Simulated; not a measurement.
# Ca2NiN2: parallel and opposed starts, part 2 of 2

Wanted: the moments of Ca2NiN2 and the energy of each order that was tried.

Plane-wave spin-polarised DFT; first run at LDA with U = 6 eV on Ni d; each input names its own settings.

So far, largest site moment (μB): step 2 (order 1, typed as ferro +) 1.10; step 3 (run 2 (antiferro q=(0,0,1/2) +−)) 1.07; step 4 (run 3 (antiferro q=(0,1/2,0) +−)) 1.07.

In doubt: couplings from runs with rigid moments are approximate, which bears on exchange couplings and what follows from them.

### 5. Run 4 (antiferro q=(0,0,1/2) +−)

Level of this step: LDA with U = 6 eV on Ni d; plane-wave spin-polarised DFT, collinear, default PAW files, self-consistent single point.

The same order again, its shells started from the orbital state of the lowest run.

Contents of input.yaml:

```yaml
crystal:
  lattice:
    - [-1.78603, 1.78603, 6.097265]
    - [1.78603, -1.78603, 6.097265]
    - [3.57206, 3.57206, -12.19453]
  atoms:
    - { symbol: Ca, position: [0.34681, 0.34681, 0.0] }
    - { symbol: Ca, position: [0.34681, 0.34681, 0.5] }
    - { symbol: Ca, position: [0.65319, 0.65319, 0.0] }
    - { symbol: Ca, position: [0.65319, 0.65319, 0.5] }
    - { symbol: Ni, position: [0.0, 0.0, 0.0], spin: 2.0 }
    - { symbol: Ni, position: [0.0, 0.0, 0.5], spin: -2.0 }
    - { symbol: "N", position: [0.14331, 0.14331, 0.0] }
    - { symbol: "N", position: [0.14331, 0.14331, 0.5] }
    - { symbol: "N", position: [0.85669, 0.85669, 0.0] }
    - { symbol: "N", position: [0.85669, 0.85669, 0.5] }
magnetization:
  spin_polarized: true
kpoints:
  mp_grid: { grid: [10, 10, 5] }
hamiltonian:
  xc: lda
  hubbard:
    occupation_matrices:
      a2_more:
        matrix:
          - [0.8918, -0.0001, 0.0, -0.0001, 0.0]
          - [-0.0001, 0.9901, 0.0, 0.0, 0.0]
          - [0.0, 0.0, 0.9922, 0.0, 0.0001]
          - [-0.0001, 0.0, 0.0, 0.9927, 0.0]
          - [0.0, 0.0, 0.0001, 0.0, 0.9888]
      a2_less:
        matrix:
          - [0.8592, -0.0023, 0.0, 0.0012, 0.0]
          - [-0.0023, 0.5091, 0.0, 0.0, 0.0]
          - [0.0, 0.0, 0.4572, 0.0, 0.0012]
          - [0.0012, 0.0, 0.0, 0.988, 0.0]
          - [0.0, 0.0, 0.0012, 0.0, 0.9824]
    sites:
      - { site: 4, l: d, u_eff: 6.0, starting_ns: [{ spin: up, occupation_matrix: a2_more }, { spin: down, occupation_matrix: a2_less }] }
      - { site: 5, l: d, u_eff: 6.0, starting_ns: [{ spin: up, occupation_matrix: a2_less }, { spin: down, occupation_matrix: a2_more }] }
    projectors: ortho-atomic
scf:
  occupations: { method: fermi_dirac, width: 0.05 }
  lower_state_search: "off"
checkpoint:
  write: ground.run
  compress: false
  write_wavefunctions: false
  write_every: 100000
```

The run is started by

```sh
dft run input.yaml --threads 4 --pin off --max-ram 8192MiB --backend cpu --events-out ev --progress --plain --runs-dir out
```

Numbers of over 12 decimals in the logs are rounded to 6 here.

What it wrote:

```text
[...]
Crystal: 10 atoms, lattice volume = 155.597 Å³
Basis set: ecut = 420 eV, 3045 PW (Γ), FFT grids on a1+a2+a3, a2, −a1+a2
Bands: 60, of which v1, the nominal top of the filled ones, is band 48 counted from 1 (47 counted from 0)
Symmetry: 2 space group operations
k-points: 252 of 500
[...]
Starting moments: Σ|m| = 4 μB on 2 of 10 sites
[...]
Free energy (F): -20135.153986 eV
[...]
Internal energy: -20135.153958 eV  (E = F + TS)
E sigma→0 (E₀):  -20135.153972 eV
Entropy (-TS):   -0.000028 eV (-0.003 meV/atom)
Fermi energy:    8.651943 eV
[...]
--- Specified on-site occupations, and those of the state reported ---
  electrons in the specified blocks: 17.3030 specified, 17.2966 found
[...]
Occupation matrices written to <dir>
[key lines of the parts left out:]
SCF converged after 18 iterations
Magnetization: 0.0000 μB (48.0000 up, 48.0000 down)
```

Run time: 70 s. Hardware: 4 threads of Arm Neoverse V1, shared host; peak memory 3.1 GiB.

The run ends antiferromagnetic, with moments up to 1.07 μB, 10.9 meV an atom below the first run in free energy.

It ends on the same state as the earlier run of this order.

### 6. Run 5 (ferro +)

The same order again, its shells started from the orbital state of the lowest run.

Contents of input.yaml:

```yaml
crystal:
  lattice:
    - [-1.78603, 1.78603, 6.097265]
    - [1.78603, -1.78603, 6.097265]
    - [1.78603, 1.78603, -6.097265]
  atoms:
    - { symbol: Ca, position: [0.34681, 0.34681, 0.0] }
    - { symbol: Ca, position: [0.65319, 0.65319, 0.0] }
    - { symbol: Ni, position: [0.0, 0.0, 0.0], spin: 2.0 }
    - { symbol: "N", position: [0.14331, 0.14331, 0.0] }
    - { symbol: "N", position: [0.85669, 0.85669, 0.0] }
magnetization:
  spin_polarized: true
kpoints:
  mp_grid: { grid: [10, 10, 10] }
hamiltonian:
  xc: lda
  hubbard:
    occupation_matrices:
      a2_more:
        matrix:
          - [0.8918, -0.0001, 0.0, -0.0001, 0.0]
          - [-0.0001, 0.9901, 0.0, 0.0, 0.0]
          - [0.0, 0.0, 0.9922, 0.0, 0.0001]
          - [-0.0001, 0.0, 0.0, 0.9927, 0.0]
          - [0.0, 0.0, 0.0001, 0.0, 0.9888]
      a2_less:
        matrix:
          - [0.8592, -0.0023, 0.0, 0.0012, 0.0]
          - [-0.0023, 0.5091, 0.0, 0.0, 0.0]
          - [0.0, 0.0, 0.4572, 0.0, 0.0012]
          - [0.0012, 0.0, 0.0, 0.988, 0.0]
          - [0.0, 0.0, 0.0012, 0.0, 0.9824]
    sites:
      - { site: 2, l: d, u_eff: 6.0, starting_ns: [{ spin: up, occupation_matrix: a2_more }, { spin: down, occupation_matrix: a2_less }] }
    projectors: ortho-atomic
scf:
  occupations: { method: fermi_dirac, width: 0.05 }
  lower_state_search: "off"
checkpoint:
  write: ground.run
  compress: false
  write_wavefunctions: false
  write_every: 100000
```

What it wrote:

```text
[...]
Crystal: 5 atoms, lattice volume = 77.799 Å³
Basis set: ecut = 420 eV, 1501 PW (Γ), FFT grids on a1+a3, a2+a3, a3
Bands: 30, of which v1, the nominal top of the filled ones, is band 24 counted from 1 (23 counted from 0)
Symmetry: 4 space group operations
k-points: 282 of 1000
[...]
Starting moments: Σ|m| = 2 μB on 1 of 5 sites
[...]
Free energy (F): -10067.522684 eV
[...]
Internal energy: -10067.521871 eV  (E = F + TS)
E sigma→0 (E₀):  -10067.522278 eV
Entropy (-TS):   -0.000813 eV (-0.163 meV/atom)
Fermi energy:    8.707879 eV
[...]
--- Specified on-site occupations, and those of the state reported ---
  electrons in the specified blocks: 8.6515 specified, 8.6336 found
[...]
Occupation matrices written to <dir>
[key lines of the parts left out:]
SCF converged after 20 iterations
Magnetization: 1.9968 μB (24.9984 up, 23.0016 down)
```

Elapsed: 34 s, on 4 threads; peak memory 1.2 GiB; 2.2 min of CPU time.

The run ends ferromagnetic, with moments up to 1.10 μB.

It ends on the same state as the earlier run of this order.

### 7. Energies of the orders

Lowest of the starts tried; no proof of the ground state. Ranking, by row:

```tsv
typed order	final state	order kept	energy over the lowest (meV an atom)	energy (meV a magnetic atom)	largest moment (μB)	net moment (μB a cell)	atoms
antiferro q=(0,1/2,0) +-	antiferromagnetic	yes	0	0	1.066	0	10
antiferro q=(0,0,1/2) +-	antiferromagnetic	yes	0.07	0.348	1.074	0	10
ferro +	ferromagnetic	yes	10.93	54.66	1.095	1.997	5
```

### 8. Do the couplings give these energies?

Couplings from a run on the lowest state (rigid moments), for some of the shells:

```tsv
pair	distance (Å)	mean J (meV)	range within the shell (meV)
Ni–Ni	3.57	-3.63	0.59
Ni–Ni	5.05	-1.75	0
Ni–Ni	6.60	-0.860	0.048
Ni–Ni	7.14	0.0605	0.11
Ni–Ni	7.99	0.0104	0.063
Ni–Ni	8.31	0.0296	0.029
Ni–Ni	9.73	0.0109	0.030
Ni–Ni	10.10	0.0220	0
```

With E = −Σ J e·e over ordered pairs, summed pair by pair out to 10.96 Å, the orders cost (meV a magnetic atom):

```tsv
typed order	self-consistent	from the couplings
antiferro q=(0,1/2,0) +-	0.0	0.0
antiferro q=(0,0,1/2) +-	0.3	-1.4
ferro +	54.7	33.7
```

### 9. Outcome

| Quantity | Value |
| --- | --- |
| lowest state found | antiferromagnetic (typed antiferro q=(0,1/2,0) +−) |
| largest site moment in that state | 1.07 μB |
| net moment a cell in that state | 0 μB |
| next state | antiferromagnetic, 0.348 meV a magnetic atom higher |

Of the runs that finished, the antiferromagnetic state from the start «antiferro q=(0,1/2,0) +−» lies lowest, with moments up to 1.07 μB, 0.35 meV a magnetic atom below the next, another antiferromagnetic state. The two lowest states lie so close that the mesh, the functional or spin–orbit coupling could swap them. The moments on Ni change by no more than 3 % between the orders, so they keep their size. A coupling run on the lowest state with moments reads a negative rotation (-3.7 meV a cell at q = (0.00, 0.00, -0.50) of its cell, a point of a coarse mesh), so another order, collinear or not, may lie lower; for orders in the ranking the self-consistent energies outweigh this reading. The couplings rank the orders otherwise than the self-consistent runs; why was not tested.

**Limits.** Only the starts of this study were tried, which is no proof of the ground state: further patterns and wavevectors are not in the ranking. The cell is a database entry; whether it is the phase that this substance takes at low temperature was not checked, so the results belong to this structure alone. The program's own search for lower states was off in the run that this rests on. The orders may have ended in unlike orbital states under U, so the ranking may not be one of magnetic orders alone and the state may not be the lowest.

[Logs and program files are shortened in this print: banners, set-up blocks, solver, clock and traceback lines can be left out without a mark of their own.]

[Logs are printed without paths, hosts, clocks, repeated set-up lines and the standing remarks that a program may print on its own settings, such as how far it seeks lower states.]

[Hosts, paths, dates, database ids (printed as entryN), source tags and the programs' standing remarks are cut or masked in the printed files.]

[Where a cell is said to come from a database of computed structures, the database is the Materials Project.]
